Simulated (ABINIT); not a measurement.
# Li2O (Fm-3m): G0W0 in ABINIT against the plane-wave cutoff

Wanted: the cheapest plane-wave cutoff that holds the gap of Li2O (Fm-3m).

Calculated with ABINIT 10.8.3; LDA and many-body steps on it, plane waves.

**1. Set-up**

The structure is cubic, space group Fm-3m (No. 225). The conventional cell has a = 4.610 Å, b = 4.610 Å, c = 4.610 Å, α = 90.00°, β = 90.00°, γ = 90.00°. Li has 4 O at 2.00 Å nearest. O has 8 Li at 2.00 Å nearest. Farther neighbours and most contacts between anions are not listed.

The cell and positions come from the Crystallography Open Database and are kept as given unless a step says otherwise.

**2. Empty states on the mesh, 4×4×4 mesh, 87 bands**

This step: ABINIT 10.8.3; DFT, LDA, plane waves, norm-conserving pseudopotentials.

The sums over transitions need many empty states on a uniform mesh; this step solves for them.

Contents of run.abi:

```
acell 3*1.0 Angstrom
rprim 
  0.000000000000 2.305000000000 2.305000000000
  2.305000000000 0.000000000000 2.305000000000
  2.305000000000 2.305000000000 0.000000000000
ntypat 2
znucl 3 8
natom 3
typat 1 1 2
xred 
  0.250000000000 0.250000000000 0.250000000000
  0.750000000000 0.750000000000 0.750000000000
  0.000000000000 0.000000000000 0.000000000000
pp_dirpath "pseudos"
pseudos "Li.upf, O.upf"
ecut 36
ngkpt 4 4 4
nshiftk 1
shiftk 0 0 0
kptopt 1
chksymbreak 0
irdden 1
istwfk *1
nband 87
prtvol 0
optdriver 6
gwr_task "HDIAGO"
paral_kgb 0
occopt 1
indata_prefix "in"
outdata_prefix "out"
tmpdata_prefix "tmp"
```

Run with:

```bash
$ OMP_NUM_THREADS=1 mpirun -n 4 abinit run.abi > log
```

Numbers of over 12 decimals in the logs are rounded to 6 here.

What it wrote:

```text
.Version 10.8.3 of ABINIT. v10.8.2 released Aug 2026.

 Symmetries : space group Fm -3 m (#225); Bravais cF (face-center cubic)
[... echo of the input left out ...]
== DATASET  1 ==================================================================
-   mpi_nproc: 4, omp_nthreads: 1 (-1 if OMP is not activated)

--- !DatasetInfo
iteration_state: {dtset: 1, }
dimensions: {natom: 3, nkpt: 8, mband: 87, nsppol: 1, nspinor: 1, nspden: 1, mpw: 1724, }
cutoff_energies: {ecut:  36.0, pawecutdg:  -1.0, }
[...]
Indirect band gap semiconductor
 Fundamental gap:     4.840 (eV)
   VBM:     0.575 (eV) at k: [ 0.0000E+00,  0.0000E+00,  0.0000E+00]
   CBM:     5.416 (eV) at k: [ 5.0000E-01,  5.0000E-01,  0.0000E+00]
 Direct gap:         5.307 (eV) at k: [ 0.0000E+00,  0.0000E+00,  0.0000E+00]

== END DATASET(S) ==============================================================
================================================================================

 -outvars: echo values of variables after computation  --------
           etotal      0.0000000000E+00
            nband          87
             nkpt           8
          spgroup         225
 [... the other variables as echoed above ...]

 Calculation completed.
```

Elapsed: 6.2 s, on 4 MPI ranks of Intel Xeon 6975P-C (Granite Rapids), shared host; peak memory 0.91 GiB; 24 s of CPU time.

Numbers from this step:

* gap: 4.840 eV
* k of the valence top: 0, 0, 0
* k of the conduction bottom: 0.5, 0.5, 0
* least direct gap: 5.307 eV
* k points computed: 8
* lowest point of the top converged band, above the valence top: 109.9973 eV

On this mesh the gap is 4.840 eV.

The density comes from a self-consistent run that is not shown.

**3. Empty states on the mesh, 4×4×4 mesh, 32 bands**

run.abi: that of step 2 with these lines changed.

```diff
@@ -15,3 +15,3 @@
 pseudos "Li.upf, O.upf"
-ecut 36
+ecut 22
 ngkpt 4 4 4
@@ -23,3 +23,3 @@
 istwfk *1
-nband 87
+nband 32
 prtvol 0
```

What it wrote:

```text
[banner, memory and clock lines left out]
.Version 10.8.3 of ABINIT. v10.8.2 released Aug 2026.

 Symmetries : space group Fm -3 m (#225); Bravais cF (face-center cubic)
[... echo of the input left out ...]
== DATASET  1 ==================================================================
-   mpi_nproc: 4, omp_nthreads: 1 (-1 if OMP is not activated)

--- !DatasetInfo
iteration_state: {dtset: 1, }
dimensions: {natom: 3, nkpt: 8, mband: 32, nsppol: 1, nspinor: 1, nspden: 1, mpw: 869, }
cutoff_energies: {ecut:  22.0, pawecutdg:  -1.0, }
[...]
Integrated=    1.2000E+01

 === KS gaps after direct diagonalization ===
 Indirect band gap semiconductor
 Fundamental gap:     4.888 (eV)
   VBM:     0.526 (eV) at k: [ 0.0000E+00,  0.0000E+00,  0.0000E+00]
   CBM:     5.414 (eV) at k: [ 5.0000E-01,  5.0000E-01,  0.0000E+00]
 Direct gap:         5.316 (eV) at k: [ 0.0000E+00,  0.0000E+00,  0.0000E+00]

== END DATASET(S) ==============================================================

 -outvars: echo values of variables after computation  --------
           etotal      0.0000000000E+00
            nband          32
             nkpt           8
          spgroup         225
 [... the other variables as echoed above ...]

 Calculation completed.
```

Run time: 2.2 s. Hardware: 4 MPI ranks; peak memory 0.1 GiB; 7.8 s of CPU time.

Numbers from this step:

| Item | Value |
| --- | --- |
| gap | 4.888 eV |
| k of the valence top | 0, 0, 0 |
| k of the conduction bottom | 0.5, 0.5, 0 |
| least direct gap | 5.316 eV |
| k points computed | 8 |
| lowest point of the top converged band, above the valence top | 40.53 eV |

On this mesh the gap is 4.888 eV.

**4. Empty states on the mesh, 4×4×4 mesh, 28 bands**

run.abi: that of step 3 with these lines changed.

```diff
@@ -15,3 +15,3 @@
 pseudos "Li.upf, O.upf"
-ecut 22
+ecut 29
 ngkpt 4 4 4
@@ -21,10 +21,10 @@
 chksymbreak 0
+iscf -2
 irdden 1
 istwfk *1
-nband 32
+nband 28
+nbdbuf 4
+tolwfr 1e-09
+nstep 60
 prtvol 0
-optdriver 6
-gwr_task "HDIAGO"
-paral_kgb 0
-occopt 1
 indata_prefix "in"
```

What it wrote:

```text
.Version 10.8.3 of ABINIT. v10.8.2 released Aug 2026.

 Symmetries : space group Fm -3 m (#225); Bravais cF (face-center cubic)
[... echo of the input left out ...]
== DATASET  1 ==================================================================
-   mpi_nproc: 4, omp_nthreads: 1 (-1 if OMP is not activated)

--- !DatasetInfo
iteration_state: {dtset: 1, }
dimensions: {natom: 3, nkpt: 8, mband: 28, nsppol: 1, nspinor: 1, nspden: 1, mpw: 1243, }
cutoff_energies: {ecut:  29.0, pawecutdg:  -1.0, }
[...]
0.44968    0.44968    0.71302    0.71302    0.71302    0.80286    0.80286    1.03709
   1.03709    1.03709    1.04528    1.20579    1.72836    1.72836    1.72836    1.80954
   1.80954    1.86137    1.86137    1.86137
 prteigrs : prtvol=0 or 1, do not print more k-points.

== END DATASET(S) ==============================================================
================================================================================

 -outvars: echo values of variables after computation  --------
            nband          28
             nkpt           8
          spgroup         225
 [... the other variables as echoed above ...]

 Calculation completed.
```

It took 2 s on 4 MPI ranks; peak memory 0.07 GiB; 7.1 s of CPU time.

This step gave:

```
gap                                                           : 4.842 eV
k of the valence top                                          : 0, 0, 0
k of the conduction bottom                                    : 0.5, 0.5, 0
least direct gap                                              : 5.306 eV
k points computed                                             : 8
lowest point of the top converged band, above the valence top : 40.43 eV
```

On this mesh the gap is 4.842 eV.

**5. Empty states on the mesh, 4×4×4 mesh, 28 bands**

run.abi: that of step 4 with these lines changed.

```diff
@@ -15,3 +15,3 @@
 pseudos "Li.upf, O.upf"
-ecut 29
+ecut 45
 ngkpt 4 4 4
```

What it wrote:

```text
.Version 10.8.3 of ABINIT. v10.8.2 released Aug 2026.

 Symmetries : space group Fm -3 m (#225); Bravais cF (face-center cubic)
[... echo of the input left out ...]
== DATASET  1 ==================================================================
-   mpi_nproc: 4, omp_nthreads: 1 (-1 if OMP is not activated)

--- !DatasetInfo
iteration_state: {dtset: 1, }
dimensions: {natom: 3, nkpt: 8, mband: 28, nsppol: 1, nspinor: 1, nspden: 1, mpw: 2421, }
cutoff_energies: {ecut:  45.0, pawecutdg:  -1.0, }
[...]
0.44959    0.44959    0.71286    0.71286    0.71286    0.80281    0.80281    1.03590
   1.03590    1.03590    1.04508    1.20489    1.72837    1.72837    1.72837    1.80952
   1.80952    1.86131    1.86131    1.86131
 prteigrs : prtvol=0 or 1, do not print more k-points.

== END DATASET(S) ==============================================================
================================================================================

 -outvars: echo values of variables after computation  --------
            nband          28
             nkpt           8
          spgroup         225
 [... the other variables as echoed above ...]

 Calculation completed.
```

Run time: 2.8 s. Hardware: 4 MPI ranks; peak memory 0.07 GiB.

Numbers from this step:

* gap: 4.841 eV
* k of the valence top: 0, 0, 0
* k of the conduction bottom: 0.5, 0.5, 0
* least direct gap: 5.307 eV
* k points computed: 8
* lowest point of the top converged band, above the valence top: 40.42 eV

On this mesh the gap is 4.841 eV.

**6. Screening, 4×4×4 mesh, 24 bands, screening to 130.6 eV**

The RPA dielectric matrix is built and inverted for each q.

This step: RPA screening on LDA, plane waves, norm-conserving pseudopotentials.

run.abi: that of step 5 with these lines changed.

```diff
@@ -15,3 +15,3 @@
 pseudos "Li.upf, O.upf"
-ecut 45
+ecut 22
 ngkpt 4 4 4
@@ -21,10 +21,11 @@
 chksymbreak 0
-iscf -2
-irdden 1
 istwfk *1
-nband 28
-nbdbuf 4
-tolwfr 1e-09
-nstep 60
-prtvol 0
+occopt 1
+irdwfk 1
+optdriver 3
+nband 24
+ecuteps 4.8
+inclvkb 2
+awtr 1
+symchi 1
 indata_prefix "in"
```

What it wrote:

```text
.Version 10.8.3 of ABINIT. v10.8.2 released Aug 2026.

 Symmetries : space group Fm -3 m (#225); Bravais cF (face-center cubic)
[... echo of the input left out ...]
== DATASET  1 ==================================================================
-   mpi_nproc: 4, omp_nthreads: 1 (-1 if OMP is not activated)

--- !DatasetInfo
iteration_state: {dtset: 1, }
dimensions: {natom: 3, nkpt: 8, mband: 24, nsppol: 1, nspinor: 1, nspden: 1, mpw: 869, }
cutoff_energies: {ecut:  22.0, pawecutdg:  -1.0, }
electrons: {nelect:   1.20000000E+01, charge:   0.00000000E+00, occopt:   1.00000000E+00, tsmear:   1.00000000E-02, }

 SCREENING: Calculation of the susceptibility and dielectric matrices

 Based on a program developped by R.W. Godby, V. Olevano, G. Onida, and L. Reining.
 Incorporated in ABINIT by V. Olevano, G.-M. Rignanese, and M. Torrent.
.Using double precision arithmetic ; gwpc =  8

[... cell and pseudopotentials left out ...]
--------------------------------------------------------------------------------

 ==== K-mesh for the wavefunctions ====
 Number of points in the irreducible wedge :     8
[... list of points left out ...]
 Together with 48 symmetry operations and time-reversal symmetry
 yields    64 points in the full Brillouin Zone.

 ==== Q-mesh for the screening function ====
 Number of points in the irreducible wedge :     8
[... list of points left out ...]
 Together with 48 symmetry operations and time-reversal symmetry
 yields    64 points in the full Brillouin Zone.

 setmesh: FFT mesh size selected  =    20x   20x   20
          total number of points  =         8000

 vcoul_init : cutoff-mode = AUXILIARY_FUNCTION
 q-points for optical limit:   1
     1)      0.000010    0.000020    0.000030

- screening: taking advantage of time-reversal symmetry
- Maximum band index for partially occupied states nbvw = 6
- Remaining bands to be divided among processors   nbcw = 18
- Number of bands treated by each node ~4

 Number of electrons calculated from density =   12.0000; Expected =   12.0000
 average of density, n =  0.072601
 r_s =    1.4870
 omega_plasma =   25.9912 [eV]

 calculating chi0 at frequencies [eV] :
  1    0.000000E+00    0.000000E+00
  2    0.000000E+00    2.599121E+01

--------------------------------------------------------------------------------
  q-point number  1        q = ( 0.000000, 0.000000, 0.000000) [r.l.u.]
--------------------------------------------------------------------------------
[... chi0 elements left out ...]
 For q-point:  0.000010 0.000020 0.000030
  dielectric constant =   2.8380
  dielectric constant without local fields =   3.0783

  Average fulfillment of the sum rule on Im[epsilon] for q-point    1 :     32.15  [%]
[... wings left out ...]
  q-point number  2        q = ( 0.250000, 0.000000, 0.000000) [r.l.u.]
--------------------------------------------------------------------------------
[... chi0 elements left out ...]
  Average fulfillment of the sum rule on Im[epsilon] for q-point    2 :     55.78  [%]

 [... 6 further q-points ...]
```

The job ended after 1.9 s (4 MPI ranks; peak memory 0.08 GiB).

Numbers from this step:

```yaml
eps_infinity_with_local_fields_on_this_mesh_along_the_program_s_q_direction: 2.838
the_same_without_local_fields: 3.078
plasma_frequency: 25.99 eV
plane_waves_in_the_screening_matrix: 65
```

Local fields lower ε∞ by 8 %. On a Γ-centred mesh this coarse the value itself is usually too large, while a short band sum pulls it down.

**7. 22 Ha**

This step: G0W0 on LDA, plane waves, norm-conserving pseudopotentials.

run.abi: that of step 6 with these lines changed.

```diff
@@ -24,8 +24,17 @@
 irdwfk 1
-optdriver 3
+optdriver 4
 nband 24
+gwcalctyp 0
+ecutsigx 22
+symsigma 1
+nkptgw 2
+kptgw 
+  0.0000000000 0.0000000000 0.0000000000
+  0.5000000000 0.5000000000 0.0000000000
+bdgw 
+  4 10
+  5 9
 ecuteps 4.8
-inclvkb 2
-awtr 1
-symchi 1
+irdscr 1
+ppmodel 1
 indata_prefix "in"
```

What it wrote:

```text
.Version 10.8.3 of ABINIT. v10.8.2 released Aug 2026.

 Symmetries : space group Fm -3 m (#225); Bravais cF (face-center cubic)
[... echo of the input left out ...]
== DATASET  1 ==================================================================
-   mpi_nproc: 4, omp_nthreads: 1 (-1 if OMP is not activated)

--- !DatasetInfo
iteration_state: {dtset: 1, }
dimensions: {natom: 3, nkpt: 8, mband: 24, nsppol: 1, nspinor: 1, nspden: 1, mpw: 869, }
cutoff_energies: {ecut:  22.0, pawecutdg:  -1.0, }
electrons: {nelect:   1.20000000E+01, charge:   0.00000000E+00, occopt:   1.00000000E+00, tsmear:   1.00000000E-02, }

 SIGMA: Calculation of the GW corrections

 Based on a program developped by R.W. Godby, V. Olevano, G. Onida, and L. Reining.
 Incorporated in ABINIT by V. Olevano, G.-M. Rignanese, and M. Torrent.
.Using double precision arithmetic ; gwpc =  8

[... cell and pseudopotentials left out ...]
--------------------------------------------------------------------------------

 ==== K-mesh for the wavefunctions ====
 Number of points in the irreducible wedge :     8
[... list of points left out ...]
 Together with 48 symmetry operations and time-reversal symmetry
 yields    64 points in the full Brillouin Zone.

 ==== Q-mesh for screening function ====
 Number of points in the irreducible wedge :     8
[... list of points left out ...]
 Together with 48 symmetry operations and time-reversal symmetry
 yields    64 points in the full Brillouin Zone.

 vcoul_init : cutoff-mode = AUXILIARY_FUNCTION
 q-points for optical limit:   1
     1)      0.000010    0.000020    0.000030
 setmesh: FFT mesh size selected  =    25x   25x   25
          total number of points  =        15625

 Number of electrons calculated from density =   12.0000; Expected =   12.0000
 average of density, n =  0.072601
 r_s =    1.4870
 omega_plasma =   25.9912 [eV]

 === KS Band Gaps ===
  >>>> For spin  1
   Minimum direct gap =   5.3156 [eV], located at k-point      :   0.0000  0.0000  0.0000
   Fundamental gap    =   4.8876 [eV], Top of valence bands at :   0.0000  0.0000  0.0000
                                       Bottom of conduction at :   0.5000  0.5000  0.0000
 SIGMA fundamental parameters:
 PLASMON POLE MODEL  1
 number of plane-waves for SigmaX                  869
 number of plane-waves for SigmaC and W             65
 number of plane-waves for wavefunctions           869
 number of bands                                    24
 number of independent spin polarizations            1
 number of spinorial components                      1
 number of k-points in IBZ                           8
 number of q-points in IBZ                           8
 number of symmetry operations                      48
 number of k-points in BZ                           64
 number of q-points in BZ                           64
 number of frequencies for dSigma/dE                 9
 frequency step for dSigma/dE [eV]                0.25
 number of omega for Sigma on real axis              0
 max omega for Sigma on real axis  [eV]           0.00
 zcut for avoiding poles [eV]                     0.10

 EPSILON^-1 parameters (SCR file):
 dimension of the eps^-1 matrix on file             65
 dimension of the eps^-1 matrix used                65
 number of plane-waves for wavefunctions           869
 number of bands                                    24
 number of q-points in IBZ                           8
 number of frequencies                               2
 number of real frequencies                          1
 number of imag frequencies                          1

 matrix elements of self-energy operator (all in [eV])

 Perturbative Calculation

--- !SelfEnergy_ee
iteration_state: {dtset: 1, }
kpoint     : [   0.000,    0.000,    0.000, ]
spin       : 1
KS_gap     :    5.316
QP_gap     :    7.689
Delta_QP_KS:    2.373
data: !SigmaeeData |
     Band     E0 <VxcDFT>   SigX SigC(E0)      Z dSigC/dE  Sig(E)    E-E0       E
        4   0.526 -19.005 -24.552   4.389   0.791  -0.264 -19.921  -0.916  -0.390
        5   0.526 -19.005 -24.552   4.389   0.791  -0.264 -19.921  -0.916  -0.390
        6   0.526 -19.005 -24.552   4.389   0.791  -0.264 -19.921  -0.916  -0.390
        7   5.842 -10.895  -6.001  -3.175   0.848  -0.179  -9.437   1.457   7.299
        8  12.245  -9.796  -3.551  -3.546   0.859  -0.164  -7.478   2.319  14.564
        9  12.245  -9.796  -3.551  -3.546   0.859  -0.164  -7.478   2.319  14.564
[...]
--- !SelfEnergy_ee
iteration_state: {dtset: 1, }
kpoint     : [   0.500,    0.500,    0.000, ]
spin       : 1
KS_gap     :    6.241
QP_gap     :    8.864
Delta_QP_KS:    2.622
data: !SigmaeeData |
     Band     E0 <VxcDFT>   SigX SigC(E0)      Z dSigC/dE  Sig(E)    E-E0       E
[...]
7   5.414  -8.712  -3.878  -3.127   0.859  -0.164  -7.245   1.467   6.881
        8  14.034 -12.925  -5.914  -3.984   0.814  -0.228 -10.461   2.465  16.499
        9  14.034 -12.925  -5.914  -3.984   0.814  -0.228 -10.461   2.465  16.499

== END DATASET(S) ==============================================================
================================================================================

 -outvars: echo values of variables after computation  --------
           etotal      0.0000000000E+00
            nband          24
             nkpt           8
          spgroup         225
 [... the other variables as echoed above ...]

 Calculation completed.
```

Wall time 1.8 s (4 MPI ranks); peak memory 0.09 GiB.

This step gave:

| Quantity | Value |
| --- | --- |
| G0W0 gap on the points computed | 7.271 eV |
| starting gap on the mesh | 4.888 eV |
| k of the valence top | 0, 0, 0 |
| k of the conduction bottom | 0.5, 0.5, 0 |
| Z at the valence top | 0.791 |
| Z at the conduction bottom | 0.859 |
| least direct G0W0 gap on the computed points | 7.689 eV |

(Part 1 of 2 ends here.)

[Paths, hosts, dates, memory and timing lines, banners, echoed tables and standing remarks are left out of the program output.]

[Logs are printed without paths, hosts, clocks, repeated set-up lines and the standing remarks that a program may print on its own settings, such as how far it seeks lower states.]

[Runs of the session that timed out or met a known fault of the program may be left out.]

[Hosts, paths, dates, database ids (printed as entryN), source tags and the programs' standing remarks are cut or masked in the printed files.]

[G0W0 gaps are taken among the corrected bands and points alone; a level outside them can change the order at an edge.]

[Where the unnamed code stands beside ABINIT at settings called matched, ABINIT's density can come from a denser mesh and the files from another edition; pairs whose starting gaps differed by over 0.03 eV were left out, so agreement reads better than it is.]
